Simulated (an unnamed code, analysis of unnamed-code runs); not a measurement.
**A defect in a sheet: Zr_Sn in monolayer SnS**

Question: what does Zr_Sn cost in monolayer SnS, which spin state does it take, and where do its states lie against the vacuum level? Model: a cell of 36 host atoms with 1 Sn taken out and 1 Zr put in, with vacuum above and below.

Calculated with the unnamed code; plane-wave PAW DFT, PBE; supercells relaxed in a periodic cell with vacuum, the primitive cell and the final single points with the Coulomb interaction cut along the normal.

This is a report of a sequence of runs, with most program output left out.

## 1. The starting structure

The cell holds 36 atoms: 17 Sn, 18 S and 1 Zr. Cell: a = 12.962 Å, b = 12.219 Å, c = 33.000 Å, α = 90.0°, β = 90.0°, γ = 90.0°. It derives from SnS (SnS monolayer (from Pnma)), repeated 3×3×1. Vacuum lies along c. Nearest the centre at fractional (0.500, 0.500, 0.544): Zr18 at 0.12 Å, S23 at 2.72 Å, S19 at 2.72 Å, S20 at 2.75 Å, S7 at 3.25 Å, S11 at 3.25 Å, Sn33 at 4.06 Å, Sn29 at 4.06 Å.

As a file:

```xyz
36
Lattice="12.9617 0.0000 0.0000 0.0000 12.2195 0.0000 0.0000 0.0000 33.0000" Properties=species:S:1:pos:R:3
Sn   -0.0567   -0.0011   15.1466
Sn    2.1007    2.0389   17.8538
S     3.9473   -0.0007   17.7627
S     1.7928    2.0374   15.2366
Sn   -0.0581    4.0728   15.1464
Sn    2.1046    6.1113   17.8572
S     3.9528    4.0761   17.7626
S     1.7884    6.1110   15.2413
Sn   -0.0615    8.1460   15.1496
Sn    2.1014   10.1832   17.8560
S     3.9530    8.1454   17.7616
S     1.7907   10.1812   15.2393
Sn    4.2616    0.0005   15.1457
Sn    6.4205    2.0357   17.8531
S     8.2715   -0.0003   17.7613
S     6.1082    2.0362   15.2364
Sn    4.2608    4.0753   15.1456
Zr    6.4225    6.1094   17.8536
S     8.2705    4.0697   17.7595
S     6.1151    6.1107   15.2364
Sn    4.2638    8.1476   15.1452
Sn    6.4221   10.1842   17.8567
S     8.2726    8.1469   17.7655
S     6.1117   10.1830   15.2401
Sn    8.5827    0.0001   15.1451
Sn   10.7438    2.0366   17.8533
S    12.5971    0.0004   17.7635
S    10.4334    2.0351   15.2366
Sn    8.5823    4.0720   15.1428
Sn   10.7391    6.1079   17.8540
S    12.5914    4.0714   17.7630
S    10.4305    6.1082   15.2370
Sn    8.5820    8.1474   15.1484
Sn   10.7435   10.1841   17.8555
S    12.5885    8.1447   17.7662
S    10.4334   10.1837   15.2382
```

The cell's shortest repeat is 12.2 Å. The defect is built on the structure that the defect-free cell relaxes to from random displacements, which lies below the symmetric one at these k-points.

## 2. The perfect sheet

One layer is cut from the bulk crystal and relaxed, atoms and in-plane cell, with the Coulomb interaction cut along the normal so that the layer doesn't feel its images.

cell/input.yaml reads:

```yaml
crystal:
  lattice:
    - [4.334, 0.0, 0.0]
    - [0.0, 3.987, 0.0]
    - [0.0, 0.0, 26.92544]
  atoms:
    - { symbol: Sn, position: [0.0, 0.0, 0.4456752] }
    - { symbol: Sn, position: [0.5, 0.5, 0.5543248] }
    - { symbol: S, position: [0.9009, 0.0, 0.5419291] }
    - { symbol: S, position: [0.4009, 0.5, 0.4580709] }
  periodic: [true, true, false]
basis:
  ecutwfc: 420
  xc_grid: 2
hamiltonian:
  xc: pbe
kpoints:
  mp_grid: { grid: [8, 8, 1] }
scf:
  occupations: { method: fermi_dirac, width: 0.02 }
  max_iter: 100
relax:
  f_tol: 0.005
  max_steps: 60
  cell: {}
output:
  forces: true
checkpoint:
  write: "../cell.run"
  compress: false
  write_wavefunctions: false
  write_every: 100000
```

Launch:

```bash
$ dft run input.yaml --threads 4 --pin off --max-ram 9420MiB --backend cpu --events-out ev --progress --plain --runs-dir out
```

The job ended after 39 s (4 threads of Arm Neoverse V2, shared host; peak memory 0.82 GiB).

The in-plane vectors went from 4.334 and 3.987 Å, as in the bulk, to 4.321 and 4.073 Å; the layer is 2.86 Å thick between its outer atoms.

## 3. Does the sheet stay flat and symmetric?

The defect-free supercell is relaxed from atoms displaced by 0.08 Å at random. A buckling or a charge-density wave of the sheet itself would otherwise be counted to the defect.

pristine.relax/input.yaml reads:

```yaml
crystal:
  lattice:
    - [12.9617323981, 0.0, 0.0]
    - [0.0, 12.2194792906, 0.0]
    - [0.0, 0.0, 15.0]
  atoms:
    - { symbol: Sn, position: [-0.0027903734, 0.0, 0.4047542472] }
    - { symbol: Sn, position: [0.1638762933, 0.1666666667, 0.5952457528] }
    - { symbol: S, position: [0.3030903734, 0.0, 0.5759359516] }
    - { symbol: S, position: [0.1364237067, 0.1666666667, 0.4240640484] }
[... 26 atom lines left out ...]
    - { symbol: S, position: [0.9697570401, 0.3333333333, 0.5759359516] }
    - { symbol: S, position: [0.8030903734, 0.5, 0.4240640484] }
    - { symbol: Sn, position: [0.6638762933, 0.6666666667, 0.4047542472] }
    - { symbol: Sn, position: [0.8305429599, 0.8333333333, 0.5952457528] }
    - { symbol: S, position: [0.9697570401, 0.6666666667, 0.5759359516] }
    - { symbol: S, position: [0.8030903734, 0.8333333333, 0.4240640484] }
basis:
  ecutwfc: 420
  xc_grid: 2
hamiltonian:
  xc: pbe
kpoints:
  mp_grid: { grid: [1, 1, 1] }
scf:
  occupations: { method: fermi_dirac, width: 0.01 }
  max_iter: 100
output:
  forces: true
relax:
  f_tol: 0.015
  max_steps: 100
  random_displacement: { amplitude: 0.08, seed: 777 }
```

Wall time 31 s (4 threads); peak memory 1.9 GiB.

At the zone centre alone the symmetric supercell lies within 2 meV an atom of the primitive cell's dense mesh.

It ends 0.287 eV below the symmetric cell, with the primitive period kept: the supercell's coarser k-points move the atoms, and the defect is built on these positions.

## 4. Band edges against the vacuum level

With the interaction cut along the normal, the potential far from the sheet is the zero of energy, so band edges and defect states of different cells share one scale, as long as a cell has no dipole along the normal.

The cell differs from the one that the last finished run ended in (c 15.000 → 33.000 Å).

host/input.yaml reads:

```yaml
crystal:
  lattice:
    - [12.9617323981, 0.0, 0.0]
    - [0.0, 12.2194792906, 0.0]
    - [0.0, 0.0, 33.0]
  atoms:
    - { symbol: Sn, position: [-0.0043724954, -8.7585e-05, 0.4589892182] }
    - { symbol: Sn, position: [0.1620687652, 0.1668598151, 0.5410227579] }
    - { symbol: S, position: [0.3045333768, -5.51866e-05, 0.5382626318] }
    - { symbol: S, position: [0.1383119251, 0.1667377245, 0.461715357] }
    - { symbol: Sn, position: [-0.004481184, 0.3333035172, 0.4589819047] }
[... 25 atom lines left out ...]
    - { symbol: S, position: [0.9714318645, 0.3331871341, 0.538273066] }
    - { symbol: S, position: [0.8047184933, 0.4998738791, 0.4617284901] }
    - { symbol: Sn, position: [0.6621014388, 0.6667581816, 0.4590432009] }
    - { symbol: Sn, position: [0.8288605366, 0.8334281869, 0.5410750338] }
    - { symbol: S, position: [0.9712077831, 0.6665350708, 0.5383702577] }
    - { symbol: S, position: [0.8049415235, 0.8333992861, 0.4617632762] }
  periodic: [true, true, false]
basis:
  ecutwfc: 420
  xc_grid: 2
hamiltonian:
  xc: pbe
kpoints:
  mp_grid: { grid: [1, 1, 1] }
scf:
  occupations: { method: fixed }
  max_iter: 100
output:
  forces: true
  eigenvalues: true
  write_potential: true
  volumetric_format: npy
```

Wall time 40 s (4 threads); peak memory 3.9 GiB.

No search for the edges ended, so they are those of this mesh alone, and the true gap can be smaller. The valence top lies 4.73 eV and the conduction bottom 2.93 eV below the vacuum level: a gap of 1.80 eV.

## 5. Relaxing the neutral defect

Atoms start from random displacements, so no symmetry is imposed. The relaxation runs in a plain periodic cell, 17 Å high against 33 Å with the cut-off, with 14 Å between the perfect sheet and its image; that is cheaper, but a defect with a dipole feels the field of its images there.

q0.relax_smeared/input.yaml reads:

```yaml
crystal:
  lattice:
    - [12.9617324, 0.0, 0.0]
    - [0.0, 12.21947929, 0.0]
    - [0.0, 0.0, 17.0]
  atoms:
    - { symbol: Sn, position: [-0.0043725, -8.758e-05, 0.42039084] }
    - { symbol: Sn, position: [0.16206877, 0.16685982, 0.57963241] }
    - { symbol: S, position: [0.30453338, -5.519e-05, 0.57427452] }
    - { symbol: S, position: [0.13831193, 0.16673772, 0.42568275] }
    - { symbol: Sn, position: [-0.00448118, 0.33330352, 0.42037664] }
    - { symbol: Sn, position: [0.16237198, 0.50012903, 0.57983632] }
    - { symbol: S, position: [0.30495675, 0.33357701, 0.57426813] }
    - { symbol: S, position: [0.13797449, 0.50010166, 0.42596094] }
[... 24 atom lines left out ...]
    - { symbol: Sn, position: [0.66210144, 0.66675818, 0.42049563] }
    - { symbol: Sn, position: [0.82886054, 0.83342819, 0.57973389] }
    - { symbol: S, position: [0.97120778, 0.66653507, 0.57448344] }
    - { symbol: S, position: [0.80494152, 0.83339929, 0.42577577] }
basis:
  ecutwfc: 420
  xc_grid: 2
hamiltonian:
  xc: pbe
kpoints:
  mp_grid: { grid: [1, 1, 1] }
scf:
  occupations: { method: fermi_dirac, width: 0.01 }
  max_iter: 100
output:
  forces: true
relax:
  f_tol: 0.03
  max_steps: 80
  random_displacement: { amplitude: 0.08, seed: 727 }
```

It took 2.3 min on 4 threads; peak memory 2.3 GiB; 8.7 min of CPU time.

In the next tables energies count from the displaced start, and moves from the positions in the input.

Step by step:

```
step  energy less that of the first step (eV)  largest force component (eV/Å)
   1                                   0.0000                          2.2444
   2                                  -1.2296                          1.3110
   3                                  -1.8282                          1.7746
   4                                  -2.3101                          0.8514
   5                                  -2.7308                          0.4099
   6                                  -2.8866                          0.5135
   7                                  -3.0340                          0.1495
   8                                  -3.0396                          0.2587
   9                                  -3.1164                          0.1462
  10                                  -3.1340                          0.2106
  11                                  -3.1909                          0.0900
  12                                  -3.2024                          0.0624
  13                                  -3.2067                          0.0431
  14                                  -3.2049                          0.0802
  15                                  -3.2094                          0.0125
```

Relaxation step 14 was tried and not accepted.

The atoms that moved most (Å, from the sites as typed, ahead of the random displacement, the mean shift of all atoms taken out):

```
atom      dx      dy      dz  length
Zr18  -0.193   0.001  -0.788   0.812
 Sn2   0.016  -0.512   0.320   0.604
Sn10   0.015   0.512   0.318   0.603
 S20  -0.143  -0.001  -0.546   0.564
  S7   0.466   0.284  -0.111   0.557
 S11   0.464  -0.287  -0.109   0.557
 S23  -0.247  -0.274  -0.258   0.450
 S19  -0.244   0.278  -0.252   0.448
```

Final coordinates:

```xyz
36
Lattice="12.9617 0.0000 0.0000 0.0000 12.2195 0.0000 0.0000 0.0000 17.0000" Properties=species:S:1:pos:R:3
Sn   -0.1148   -0.0022    7.2956
Sn    2.1194    1.5248   10.1736
S     4.3813   -0.0009    9.7656
S     1.7921    1.9182    7.6008
Sn   -0.0257    4.0252    7.3544
Sn    2.2845    6.1067    9.9069
S     4.4216    4.3581    9.6523
S     1.8398    6.1068    7.3532
Sn   -0.0255    8.1898    7.3554
Sn    2.1195   10.6933   10.1746
S     4.4204    7.8567    9.6527
S     1.7927   10.2978    7.6019
Sn    4.2818   -0.0019    7.1309
Sn    6.4148    2.0405    9.7714
S     8.2944   -0.0030    9.7079
S     6.1084    2.0405    7.1564
Sn    4.1263    3.9660    7.0859
Zr    6.2327    6.1081    9.0654
S     8.0292    4.3457    9.5075
S     5.9745    6.1080    6.6909
Sn    4.1252    8.2495    7.0865
Sn    6.4137   10.1751    9.7720
S     8.0286    7.8709    9.5083
S     6.1067   10.1748    7.1570
Sn    8.6023   -0.0025    7.1231
Sn   10.5583    2.0679    9.9589
S    12.2314   -0.0019    9.8528
S    10.4186    2.0886    7.3315
Sn    8.6599    4.1795    6.9763
Sn   10.7578    6.1077    9.9211
S    12.5592    4.0698    9.9038
S    10.5794    6.1082    7.2608
Sn    8.6602    8.0362    6.9769
Sn   10.5588   10.1474    9.9594
S    12.5604    8.1447    9.9046
S    10.4197   10.1261    7.3319
```

The atoms nearest to the centre after the run:

```
atom  distance (Å)
Zr18         0.931
 S23         2.388
 S19         2.391
 S11         2.719
  S7         2.721
 S20         3.311
Sn22         4.070
Sn14         4.074
```

All neutral relaxations:

```
moment (μB)  filling        outcome  structures computed  largest displacement from the input (Å)  added thickness (Å)     time
          0    fixed  not converged                    -                                        -                    -     53 s
          0  smeared      converged                   15                                     0.81                 0.77  2.3 min
```

With the common shift of the atoms taken out, the largest displacement is 0.81 Å, and the sheet with its defect is 0.77 Å thicker than the perfect one.

## 6. Energies and states on the vacuum scale

Single points with the cut-off give energies without the images along the normal, and levels against the vacuum; the images in the plane remain.

The cell differs from the one that the last finished run ended in (c 17.000 → 33.000 Å).

q0.point.pbe/input.yaml reads:

```yaml
crystal:
  lattice:
    - [12.9617324, 0.0, 0.0]
    - [0.0, 12.21947929, 0.0]
    - [0.0, 0.0, 33.0]
  atoms:
    - { symbol: Sn, position: [-0.00885592, -0.00018258, 0.46350396] }
    - { symbol: Sn, position: [0.16351257, 0.12478791, 0.55071617] }
[... 4 atom lines left out ...]
    - { symbol: S, position: [0.34113013, 0.35665235, 0.53491792] }
[... 3 atom lines left out ...]
    - { symbol: S, position: [0.34103231, 0.6429672, 0.53493031] }
[... 6 atom lines left out ...]
    - { symbol: Zr, position: [0.48085172, 0.49986334, 0.5171336] }
    - { symbol: S, position: [0.61945215, 0.35563688, 0.53052936] }
    - { symbol: S, position: [0.46093595, 0.49985693, 0.44517985] }
[... 2 atom lines left out ...]
    - { symbol: S, position: [0.61940846, 0.64412683, 0.53055338] }
[... 12 atom lines left out ...]
    - { symbol: S, position: [0.80387851, 0.82868143, 0.46460251] }
  periodic: [true, true, false]
basis:
  ecutwfc: 420
  xc_grid: 2
hamiltonian:
  xc: pbe
kpoints:
  mp_grid: { grid: [1, 1, 1] }
scf:
  occupations: { method: fermi_dirac, width: 0.01 }
  max_iter: 100
output:
  forces: true
  eigenvalues: true
  eigenstates: { localisation: true }
  populations: true
checkpoint:
  write: "../q0.point.pbe.run"
  compress: false
  write_wavefunctions: false
  write_every: 100000
```

Run time: 41 s. Hardware: 4 threads; peak memory 4.1 GiB.

With the cut-off the largest force on the relaxed structure is 0.014 eV/Å, so the structure stays at rest.

From eigenstates.tsv, first k-point; energies on the run's zero. The participation number counts the atoms that a state is spread over, of 36; bands count from 0.

```
spin  band  energy (eV)  occupation  participation  largest share on  share
both   173       -5.324        2.00           23.1               Sn5   0.08
both   174       -5.199        2.00           21.8              Sn25   0.07
both   175       -5.035        2.00           18.9               Sn5   0.09
both   176       -4.802        2.00           18.6               S15   0.12
both   177       -4.795        2.00           17.0               S35   0.12
both   178       -3.778        2.00            6.7               Sn2   0.26
both   179       -3.009        0.00           15.9              Zr18   0.18
both   180       -2.858        0.00           20.0               Sn6   0.15
both   181       -2.852        0.00           25.4              Sn13   0.09
both   182       -2.775        0.00           23.1              Sn14   0.08
both   183       -2.639        0.00           21.1              Zr18   0.14
```

Under PBE at the zone centre alone, the highest filled state is spread over 7 of 36 atoms, and the lowest empty one, 0.77 eV above it, is spread over 16 of 36 atoms.

Löwdin populations of the atoms near the centre, and their excess over far atoms of the same element, which can also hold differences between inequivalent host sites (the log counts sites from 0):

```
atom  distance from the centre (Å)  electrons  excess
Zr18                          0.93     11.244       -
 S23                          2.39      6.402   0.006
 S19                          2.39      6.402   0.006
 S11                          2.72      6.377  -0.019
  S7                          2.72      6.377  -0.019
 S20                          3.31      6.295  -0.100
Sn22                          4.07     13.508  -0.063
Sn14                          4.07     13.508  -0.064
```

Formation energy from total energies, with Sn (alpha-Sn (diamond)) and Zr (hcp) as references:

```
total moment (μB)  formation energy (eV)
                0                  -1.28
```

At the limits that the elements set: -2.14 eV (S-rich) and -1.28 eV (Sn-rich); other compounds of these elements are not counted.

Levels in the gap that spread over about a quarter of the atoms at most (wider ones, and those within about 0.1 eV of an edge, are left out):

```
spin  occupation  above the perfect sheet's valence top (eV)  atoms it spreads over
both        2.00                                        0.95                    6.7
```

## 7. Summary of results

| Property | Result |
| --- | --- |
| valence top of the perfect sheet below vacuum | 4.73 eV |
| gap of the perfect sheet (PBE), on this mesh alone | 1.80 eV |
| largest displacement, common shift taken out | 0.81 Å |
| atoms nearest to the centre | Zr 0.93, S 2.39, S 2.39, S 2.72, S 2.72, S 3.31 Å |
| formation energy, elements as references (PBE) | -1.28 eV |
| moment of the lowest state among those obtained | 0 μB |
| levels over 0.1 eV inside the gap, on about a quarter of the atoms or fewer | 1 |

**Reading.** Under PBE the neutral defect costs -1.28 eV against the perfect sheet and the elements' reference phases, so it is downhill from them, without spin polarisation, the only state obtained. 1 localised Kohn–Sham level lies inside the gap, counting those on about a quarter of the atoms or fewer and clear of the band edges; the highest filled one is 0.95 eV above the valence top. What this leaves open: the images lie 12.2 Å apart in the plane; semilocal functionals make the gap too small and spread bound carriers; Kohn–Sham levels are not transition levels, and excitons, strong in sheets, are left out; a free-standing sheet, no substrate.

[Logs are printed without paths, hosts, clocks, repeated set-up lines and the standing remarks that a program may print on its own settings, such as how far it seeks lower states.]

[Hosts, paths, dates, database ids (printed as entryN), source tags and the programs' standing remarks are cut or masked in the printed files.]

[Maps of the electrostatic potential energy from the unnamed code leave out the sawtooth potential of an applied field or a dipole correction, so their vacuum need not be flat.]
